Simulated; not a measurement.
# Charge state +1 of V_O in Al2O3 (R-3c), part 2 of 2

Aim: the structure, spin and electronic states of V_O in Al2O3 (R-3c) with charge +1. The model is a cell of 80 host atoms with 1 O taken out.

Plane-wave PAW DFT, r2SCAN and PBE; relaxation and single points of a defect supercell at fixed charge in a uniform background.

So far: Set-up; Relaxation, r2SCAN.

**3. Single point on the relaxed structure**

Level of this step: plane-wave PAW DFT, r2SCAN; single point of a charged defect supercell on the structure relaxed with r2SCAN.

This run also reports how far each state near the gap is spread, and the spin density at the nuclei.

File qp1_M1.point/input.yaml:

```yaml
crystal:
  checkpoint: "../qp1_M1.relax.run"
  host: checkpoint
total_charge: 1
basis:
  ecutwfc: 500
  xc_grid: 2
hamiltonian:
  xc: r2scan
kpoints:
  mp_grid: { grid: [1, 1, 1], shift: [0.25, 0.25, 0.25] }
magnetization:
  spin_polarized: true
  initial_magnetization: 1
  spin_locking: { lock_magnetization: hard }
scf:
  occupations: { method: fixed }
  max_iter: 100
output:
  forces: true
  eigenvalues: true
  charged_corrections:
    epsilon: [3.28, 3.28, 3.25]
    static_epsilon: [9.55, 9.55, 11.6]
    defect_position: [0.625, 0.278073, 0.471927]
  eigenstates: { localisation: true }
  populations: true
  efg: {}
checkpoint:
  read: "../qp1_M1.relax.run"
  write: "../qp1_M1.point.run"
  compress: false
  write_wavefunctions: false
  write_every: 100000
```

Command:

```
$ dft run input.yaml --threads 4 --pin off --max-ram 6594MiB --backend cpu --events-out ev --progress --plain --runs-dir out
```

Numbers of over 12 decimals in the logs are rounded to 6 here.

The log of the run:

```text
[...]
crystal.checkpoint: the structure is that of <dir>, a `relax` run, at its step 4: its result, under r2scan at a charge of 1 e; 79 atoms read, 0 with a starting moment; crystal.structure_sha256 for this input is
[...]
Crystal: 79 atoms, lattice volume = 679.597 Å³
Basis set: ecut = 500 eV, 17281 PW (Γ), exchange–correlation on 150×150×150 points (8 copies of the dense FFT grid, shifted against one another)
Bands: 268, of which v1, the nominal top of the filled ones, is band 189 counted from 1 (188 counted from 0)
Symmetry: 1 space group operations
[...]
k-points: 1
[...]
Stability of the state it starts from, as read at its close in the collinear treatment: not read, because the mixer in use, unlike msr1, does not test its closes by its own steps (another_mixer); its run was given moments
Starting moments: Σ|m| = 1 μB on 79 of 79 sites; this step starts from the density that it was given
[...]
SCF iter   1: F=—  HF=-44162.117278 eV  |F-HF|=—  |Δ(HF+E_count)|=         —  Δρ=8.88e-7 (↑8.88e-7 ↓8.87e-7)  dr2=7.80e-9  dr2_τ=3.21e-10  dr2_m=1.92e-12  M=1.000 μB ∫|m|=1.060 μB  β_m=1.20  ethr=6.57e-12  ⟨swp⟩=4.0  Hψ=1266  notcnv=0
[...]
SCF iter   2: F=-44162.117278 eV  HF=-44162.117278 eV  |F-HF|=3.64e-9  |Δ(HF+E_count)|=   2.94e-9  Δρ=6.52e-7 (↑6.52e-7 ↓6.52e-7)  dr2=4.48e-9  dr2_τ=1.74e-10  dr2_m=1.33e-13  M=1.000 μB ∫|m|=1.060 μB  ethr=2.07e-12  ⟨swp⟩=2.0  Hψ=808  notcnv=0
SCF 1 converged in 2 iterations: F = -44162.117278 eV  dr2 = 4.48e-9
[...]
this state was not tested for a lower state beside it, because the mixer in use, unlike msr1, does not test its closes by its own steps (another_mixer; see scf.mixing.algorithm and scf.lower_state_search)
SCF converged after 2 iterations
Magnetization: 1.0000 μB (189.0000 up, 188.0000 down)
Absolute magnetization: 1.0658 μB (∫|ρ↑−ρ↓|, with the PAW one-centre terms)
[...]
Per-site moments (μB) at R_I (Å): [(8.95858064601451e-5, 0.759424), (0.017609, 0.757816), (0.000136009, 0.763495), [... 76 left out ...]
Free energy (F): -44162.117278 eV
[...]
Internal energy: -44162.117278 eV  (E = F + TS)
E sigma→0 (E₀):  -44162.117278 eV
Fermi energy:    9.700423 (↑ 9.700423, ↓ 7.154215) eV
[...]
--- Forces (eV/Å), atoms counted from 1 ---
  atom   1  Al    -0.00351382     0.00025372    -0.00707027
  atom   2  Al    -0.01025010    -0.00273275    -0.01025416
  [... 13 atoms left out ...]
  atom  16  O     -0.00088039     0.00603057     0.00047820
  [... 1 atom left out ...]
  atom  18  O      0.00216633     0.00828910     0.00897310
  [... 22 atoms left out ...]
  atom  41  Al     0.00591575    -0.00424346     0.00589439
  [... 3 atoms left out ...]
  atom  45  O     -0.00672586    -0.00134825     0.00168155
  [... 6 atoms left out ...]
  atom  52  Al     0.00479230    -0.00296304     0.00174867
  atom  53  Al     0.00271617     0.00191898     0.00014565
  [... 2 atoms left out ...]
  atom  56  O      0.00090129     0.00210244    -0.00220252
  atom  57  O     -0.00593194     0.00162112    -0.00351796
  [... 21 atoms left out ...]
  atom  79  O     -0.00122010    -0.00081581    -0.00112991
  max |Σ_I F_I| component: 1.04e-3 eV/Å
--- PAW observables at the nuclei: V_zz in 10²¹ V/m², potentials from the cell's mean, atoms counted from 1 ---
  [... 2 lines on atoms farther from the defect left out ...]
  atom   2  Al V_zz =    +2.203966   η = 0.2879   by run symmetry: allowed
            electrostatic potential = -1230.629466 V   contact ρ = 10061.273533 e/Å³   contact ρ_s (e/Å³): all electrons +0.906418, valence +0.886657
  [... 26 lines on atoms farther from the defect left out ...]
  atom  16  O  V_zz =    -4.393509   η = 0.3772   by run symmetry: allowed
[...]
atom  18  O  V_zz =    -4.826376   η = 0.7136   by run symmetry: allowed
[...]
atom  41  Al V_zz =    +2.212120   η = 0.2863   by run symmetry: allowed
[...]
atom  45  O  V_zz =    -3.635701   η = 0.6449   by run symmetry: allowed
[...]
atom  52  Al V_zz =    +1.564490   η = 0.2409   by run symmetry: allowed
[...]
atom  53  Al V_zz =    +1.566316   η = 0.2475   by run symmetry: allowed
[...]
atom  56  O  V_zz =    -3.634650   η = 0.6465   by run symmetry: allowed
[...]
atom  57  O  V_zz =    -4.830672   η = 0.7118   by run symmetry: allowed
[...]
atom  79  O  V_zz =    -4.400482   η = 0.3765   by run symmetry: allowed
[...]
F Makov-Payne    = n/a  (the rows are of the electrons' constant alone; dft place-levels tells what screens the charge)
[...]
--- Band table (eV) ---
[...]
--- Löwdin populations: 79 sites ---
  site symbol       q [e]    m [muB]
     0     Al      1.6345     0.0015
     1     Al      1.7558     0.2106
  [... 13 atoms left out ...]
    15      O      6.8225     0.0293
  [... 1 atom left out ...]
    17      O      6.8220     0.0312
  [... 22 atoms left out ...]
    40     Al      1.7550     0.2093
  [... 3 atoms left out ...]
    44      O      6.8326     0.0157
  [... 6 atoms left out ...]
    51     Al      1.6924     0.1045
    52     Al      1.6921     0.1041
  [... 2 atoms left out ...]
    55      O      6.8326     0.0157
    56      O      6.8219     0.0311
  [... 21 atoms left out ...]
    78      O      6.8225     0.0293
  spilling = 0.008289 (of n_electrons = 377.000000)
```

It took 36 s on 4 threads of Arm Neoverse V2, shared host; peak memory 2.6 GiB.

From eigenstates.tsv, first k-point; energies on the run's zero. The participation number counts the atoms that a state is spread over, of 79; bands count from 0.

```tsv
spin	band	energy (eV)	occupation	participation	largest share on	share
down	182	6.944	1.00	35.9	O17	0.06
down	183	6.953	1.00	34.7	O27	0.07
down	184	6.987	1.00	41.8	O19	0.04
down	185	7.000	1.00	33.6	O66	0.06
down	186	7.149	1.00	43.8	O39	0.04
down	187	7.154	1.00	46.9	O36	0.03
down	188	11.688	0.00	10.3	Al2	0.18
down	189	14.883	0.00	75.1	Al2	0.02
down	190	15.702	0.00	12.2	Al41	0.18
down	191	16.087	0.00	16.0	Al53	0.11
down	192	16.192	0.00	40.2	Al2	0.07
up	183	6.947	1.00	36.3	O27	0.07
up	184	6.980	1.00	40.7	O19	0.04
up	185	6.994	1.00	33.3	O66	0.06
up	186	7.144	1.00	43.1	O39	0.04
up	187	7.148	1.00	46.0	O36	0.03
up	188	9.700	1.00	9.9	Al2	0.19
up	189	14.637	0.00	19.3	Al41	0.14
up	190	14.991	0.00	29.0	Al41	0.11
up	191	15.419	0.00	11.6	Al52	0.14
up	192	15.937	0.00	29.8	Al53	0.07
up	193	16.530	0.00	53.6	Al53	0.06
```

Under r2SCAN at one point at (¼, ¼, ¼), the highest filled state is spin up, spread over 10 of 79 atoms, and the lowest empty one, 1.99 eV above it, is spin down, spread over 10 of 79 atoms.

Valence electrons by atom (Löwdin), nearest atoms first, with the excess over far atoms of the same element, which can also hold differences between inequivalent host sites (the log counts sites from 0):

```tsv
atom	distance from the centre (Å)	electrons	excess
Al2	1.97	1.756	0.118
Al41	1.97	1.755	0.117
Al52	2.07	1.692	0.055
Al53	2.07	1.692	0.055
O79	2.46	6.823	-0.011
O16	2.46	6.823	-0.011
O18	2.59	6.822	-0.011
O57	2.60	6.822	-0.011
```

The atoms' spheres hold 0.28 of the 1 μB, none over 0.03 μB.

Isotropic hyperfine couplings from the contact spin densities (Fermi contact term with core polarisation, no dipolar part), the largest:

```tsv
atom	isotope	distance from the centre (Å)	contact spin density (e/Å³)	A (MHz)
Al2	27Al	1.97	0.906	156.6
Al41	27Al	1.97	0.896	154.8
Al52	27Al	2.07	0.180	31.1
Al53	27Al	2.07	0.178	30.8
O18	17O	2.59	0.319	-28.6
O57	17O	2.60	0.317	-28.5
O16	17O	2.46	0.310	-27.9
O79	17O	2.46	0.310	-27.9
O47	17O	2.70	0.185	-16.6
O64	17O	2.71	0.185	-16.6
```

**4. Single point on the relaxed structure, PBE**

PBE on the same structure is run to see how far the result rests on the functional, though not on the errors that semilocal functionals share. This run also reports how far each state near the gap is spread, and the spin density at the nuclei.

qp1_M1.pbe/input.yaml, as its differences from qp1_M1.point/input.yaml of step 3:

```diff
@@ -5,6 +5,6 @@
 basis:
-  ecutwfc: 500
+  ecutwfc: 420
   xc_grid: 2
 hamiltonian:
-  xc: r2scan
+  xc: pbe
 kpoints:
@@ -16,3 +16,3 @@
 scf:
-  occupations: { method: fixed }
+  occupations: { method: fermi_dirac, width: 0.01 }
   max_iter: 100
@@ -29,4 +29,3 @@
 checkpoint:
-  read: "../qp1_M1.relax.run"
-  write: "../qp1_M1.point.run"
+  write: "../qp1_M1.pbe.run"
   compress: false
```

The log of the run:

```text
[...]
Crystal: 79 atoms, lattice volume = 679.597 Å³
Basis set: ecut = 420 eV, 13277 PW (Γ), exchange–correlation on 144×144×144 points (8 copies of the dense FFT grid, shifted against one another)
Bands: 268, of which v1, the nominal top of the filled ones, is band 189 counted from 1 (188 counted from 0)
Symmetry: 1 space group operations
[...]
k-points: 1
[...]
Starting moments: Σ|m| = 1 μB on 79 of 79 sites
[...]
SCF iter   1: F=—  HF=-44027.920361 eV  |F-HF|=—  |Δ(HF+E_count)|=         —  Δρ=6.75e-2 (↑6.64e-2 ↓6.75e-2)  dr2=1.16e2  dr2_m=7.96e-2  M=1.000 μB ∫|m|=1.009 μB  β_m=0.30  ethr=3.10e-3  ⟨swp⟩=6.0  Hψ=2254  notcnv=0  defer=116
[...]
atom  56  O  V_zz =    -3.671810   η = 0.6416   by run symmetry: allowed
[...]
atom  57  O  V_zz =    -4.782593   η = 0.6924   by run symmetry: allowed
[...]
atom  79  O  V_zz =    -4.362874   η = 0.3604   by run symmetry: allowed
[...]
--- Band table (eV) ---
[...]
--- Löwdin populations: 79 sites ---
  site symbol       q [e]    m [muB]
     0     Al      1.6948     0.0020
     1     Al      1.8092     0.2110
  [... 13 atoms left out ...]
    15      O      6.7853     0.0273
  [... 1 atom left out ...]
    17      O      6.7851     0.0297
  [... 22 atoms left out ...]
    40     Al      1.8084     0.2098
  [... 3 atoms left out ...]
    44      O      6.7949     0.0145
  [... 6 atoms left out ...]
    51     Al      1.7468     0.1068
    52     Al      1.7465     0.1065
  [... 2 atoms left out ...]
    55      O      6.7948     0.0145
    56      O      6.7850     0.0295
  [... 21 atoms left out ...]
    78      O      6.7853     0.0272
  spilling = 0.007933 (of n_electrons = 377.000000)
[key lines of the parts left out:]
SCF converged after 10 iterations
Magnetization: 1.0000 μB (189.0000 up, 188.0000 down)
Free energy (F): -43995.125268 eV
Fermi energy:    10.786217 (↑ 12.125098, ↓ 9.571417) eV
```

Run time: 40 s. Hardware: 4 threads; peak memory 2.1 GiB.

Under PBE at one point at (¼, ¼, ¼) the largest force component on this structure is 0.14 eV/Å, so it isn't at rest in these settings.

Under PBE at one point at (¼, ¼, ¼), the highest filled state is spin up, spread over 10 of 79 atoms, and the lowest empty one, 1.57 eV above it, is spin down, spread over 11 of 79 atoms.

The atoms' spheres hold 0.26 of the 1 μB, none over 0.03 μB.

Isotropic hyperfine couplings from the contact spin densities (Fermi contact term with core polarisation, no dipolar part), the largest:

```tsv
atom	isotope	distance from the centre (Å)	contact spin density (e/Å³)	A (MHz)
Al2	27Al	1.97	0.906	156.5
Al41	27Al	1.97	0.896	154.8
Al52	27Al	2.07	0.210	36.3
Al53	27Al	2.07	0.209	36.1
O18	17O	2.59	0.293	-26.3
```

**5. Another attempt**

The same state is set up once more, with less care.

File qp1_M1.try0/input.yaml:

```yaml
crystal:
  lattice:
    - [4.75873324, 2.74745592, 8.6631914]
    - [-4.75873324, 2.74745592, 8.6631914]
    - [0.0, -5.49491184, 8.6631914]
  atoms:
    - { symbol: Al, position: [0.32317147, 0.32334317, 0.32276849] }
    - { symbol: Al, position: [0.41446948, 0.43409493, 0.42235097] }
[... 13 atom lines left out ...]
    - { symbol: O, position: [0.47567971, 0.12829961, 0.77066815] }
[... 1 atom line left out ...]
    - { symbol: O, position: [0.3774601, 0.22283105, 0.52774581] }
[... 22 atom lines left out ...]
    - { symbol: Al, position: [0.83583822, 0.32818528, 0.3162458] }
[... 3 atom lines left out ...]
    - { symbol: O, position: [0.71949483, 0.03330057, 0.37684755] }
[... 1 atom line left out ...]
    - { symbol: O, position: [0.52827136, 0.37554821, 0.22426256] }
[... 4 atom lines left out ...]
    - { symbol: Al, position: [0.57042154, 0.06450388, 0.58018867] }
    - { symbol: Al, position: [0.67972032, 0.17024739, 0.68602027] }
[... 2 atom lines left out ...]
    - { symbol: O, position: [0.53071044, 0.3736041, 0.71714246] }
    - { symbol: O, position: [0.87268171, 0.22272607, 0.52759104] }
[... 6 atom lines left out ...]
    - { symbol: O, position: [0.72191662, 0.52617447, 0.37489493] }
[... 14 atom lines left out ...]
    - { symbol: O, position: [0.77446659, 0.97987099, 0.62213046] }
  host:
    repeats: [2, 2, 2]
    atoms:
      - { symbol: Al, position: [0.6480888, 0.6480888, 0.6480888] }
      - { symbol: Al, position: [0.8519112, 0.8519112, 0.8519112] }
      # ... 8 more atoms of the perfect host
total_charge: 1
basis:
  ecutwfc: 500
  xc_grid: 2
hamiltonian:
  xc: r2scan
  hubbard: { sites: [{ species: O, l: p, u_eff: 40.0 }] }
kpoints:
  mp_grid: { grid: [1, 1, 1], shift: [0.25, 0.25, 0.25] }
magnetization:
  spin_polarized: true
  initial_magnetization: 1
  spin_locking: { lock_magnetization: hard }
scf:
  occupations: { method: fixed }
  max_iter: 80
output:
  forces: true
  eigenvalues: true
  charged_corrections:
    epsilon: [3.28, 3.28, 3.25]
    static_epsilon: [9.55, 9.55, 11.6]
    defect_position: [0.625, 0.278073, 0.471927]
```

The log of the run:

```text
[...]
Al: projections on atomic orbitals take those of the free atom [Ne] 3s2 3p1, of charge +0.00 (hamiltonian.pseudopotentials.projection_atoms); the dataset's partial waves leave at most 3.3e-8 of an orbital's norm unspanned inside its sphere
O: projections on atomic orbitals take those of the free atom [He] 2s2 2p4, of charge +0.00 (hamiltonian.pseudopotentials.projection_atoms); the dataset's partial waves leave at most 1.9e-8 of an orbital's norm unspanned inside its sphere
[...]
Crystal: 79 atoms, lattice volume = 679.597 Å³
Basis set: ecut = 500 eV, 17281 PW (Γ), exchange–correlation on 150×150×150 points (8 copies of the dense FFT grid, shifted against one another)
Bands: 268, of which v1, the nominal top of the filled ones, is band 189 counted from 1 (188 counted from 0)
Symmetry: 1 space group operations
[...]
k-points: 1
[...]
Starting moments: Σ|m| = 1 μB on 79 of 79 sites
[...]
SCF iter   1: F=—  HF=-43395.714805 eV  |F-HF|=—  |Δ(HF+E_count)|=         —  Δρ=1.06e-1 (↑1.05e-1 ↓1.06e-1)  dr2=2.75e2  dr2_τ=8.12e0  dr2_m=9.29e-2  M=1.000 μB ∫|m|=1.227 μB  β_m=1.20  ethr=3.10e-3  ⟨swp⟩=5.0  Hψ=1823  notcnv=0  defer=154
[...]
SCF iter  13: F=-43691.521464 eV  HF=-43691.521464 eV  |F-HF|=9.47e-9  |Δ(HF+E_count)|=   8.55e-8  Δρ=1.19e-6 (↑1.16e-6 ↓1.19e-6)  dr2=2.46e-8  dr2_τ=6.85e-10  dr2_m=1.90e-10  M=1.000 μB ∫|m|=1.015 μB  ethr=2.65e-11  ⟨swp⟩=20.5  Hψ=3788  notcnv=0
SCF 1 converged in 13 iterations: F = -43691.521464 eV  dr2 = 2.46e-8
[...]
SCF converged after 13 iterations
Magnetization: 1.0000 μB (189.0000 up, 188.0000 down)
Absolute magnetization: 1.0174 μB (∫|ρ↑−ρ↓|, with the PAW one-centre terms)
[...]
Per-site moments (μB) at R_I (Å): [(-3.278568157942576e-5, 0.759424), (0.023490, 0.757816), (-1.0663642597293491e-5, 0.763495), [... 76 left out ...]
Free energy (F): -43691.521464 eV
[...]
Internal energy: -43691.521464 eV  (E = F + TS)
E sigma→0 (E₀):  -43691.521464 eV
Fermi energy:    6.549396 (↑ 6.549396, ↓ -6.545993) eV
[...]
--- Forces (eV/Å), atoms counted from 1 ---
  atom   1  Al    -0.01786713    -0.04936368    -1.15851946
  atom   2  Al    -1.58477217     0.00653811    -0.18413156
  [... 13 atoms left out ...]
  atom  16  O      0.06344623     0.43449775    -0.11490814
  [... 1 atom left out ...]
  atom  18  O      0.19222865     0.07706752     0.33104750
  [... 22 atoms left out ...]
  atom  41  Al     0.78419577     1.36265314     0.18046479
  [... 3 atoms left out ...]
  atom  45  O     -0.35655956    -0.23389435     0.23438997
  [... 6 atoms left out ...]
  atom  52  Al     0.45876001    -0.72938505    -1.33219072
  atom  53  Al     0.40576845    -0.75316235     1.33335252
  [... 2 atoms left out ...]
  atom  56  O      0.37917099     0.18889486    -0.23605531
  atom  57  O     -0.16020182    -0.12604428    -0.32494311
  [... 21 atoms left out ...]
  atom  79  O     -0.40687874     0.15717511     0.11477095
  max |Σ_I F_I| component: 4.43e-3 eV/Å
[...]
--- Band table (eV) ---
[...]
Occupation matrices written to <dir>
```

The job ended after 59 s (4 threads; peak memory 2.9 GiB).

The run finished. A setting was moved off its sound value on purpose, so it serves as a test and not as the result.

The fault put into the input: an enormous or negative U.

What was changed: hamiltonian.hubbard = {"sites": [{"species": "O", "l": "p", "u_eff": 40.0}]}.

From the caveats of place-levels on the r2SCAN run of this state at one point at (¼, ¼, ¼), each cut to its opening words:

- charge +1 (1 μB): how wide its charge is, is not read beside other atoms or cores, and a band state would take no correction
- charge +1 (1 μB): flagged: stability check not made

**6. What came out**

| Property | Result |
| --- | --- |
| charge | +1 |
| total moment | 1.00 μB, locked in the input |
| energy gained in the first finished relaxation of this state as set up | 2.59 eV, from the randomly displaced start |
| largest displacement from the ideal sites (r2SCAN) | 0.11 Å |
| atoms nearest to the centre (r2SCAN) | Al 1.97, Al 1.97, Al 2.07, Al 2.07, O 2.46, O 2.46 Å |
| correction by place-levels, image charge and alignment (r2SCAN) | 0.10 eV |
| highest filled state at the first k-point (r2SCAN, one point at (¼, ¼, ¼)) | spin up, spread over 10 of 79 atoms |
| lowest empty state at the first k-point (r2SCAN, one point at (¼, ¼, ¼)) | 1.99 eV above it, spin down, spread over 10 of 79 atoms |
| largest contact hyperfine coupling (r2SCAN, one point at (¼, ¼, ¼)) | 157 MHz (27Al, Al2) |
| highest filled state at the first k-point (PBE, one point at (¼, ¼, ¼)) | spin up, spread over 10 of 79 atoms |
| lowest empty state at the first k-point (PBE, one point at (¼, ¼, ¼)) | 1.57 eV above it, spin down, spread over 11 of 79 atoms |
| largest contact hyperfine coupling (PBE, one point at (¼, ¼, ¼)) | 156 MHz (27Al, Al2) |

At charge +1 the cell relaxes by 2.59 eV from its start (a figure that depends in part on that start) in its first finished relaxation; after the last one (r2SCAN) atoms stand up to 0.11 Å from the ideal sites; at the first k-point (r2SCAN, one point at (¼, ¼, ¼)) the highest filled state is spread over 10 of 79 atoms and the lowest empty one lies 1.99 eV above it. place-levels (r2SCAN) holds charge +1 at 1 μB, and puts (+2/+1) at 2.54 eV and (+1/0) at 3.26 eV above the valence top, with a gap of 7.14 eV. The energy fell by 2.590 eV from the randomly displaced start; against the sites as typed, Al41 ends farthest off, by 0.11 Å, once the mean shift is taken out. Keep in mind (r2SCAN results): one k-point off the zone centre stands for the whole zone; r2SCAN makes the gap too small and tends to spread out bound carriers.

[Logs are printed without paths, hosts, clocks, repeated set-up lines and the standing remarks that a program may print on its own settings, such as how far it seeks lower states.]

[Hosts, paths, dates, database ids (printed as entryN), source tags and the programs' standing remarks are cut or masked in the printed files.]

[A defect's name tells the site on which it was built; relaxed atoms can leave that site.]

[For some hosts the program warned that the k-mesh of the response run may be too coarse for force constants and the static dielectric constant; such warnings are not shown here.]
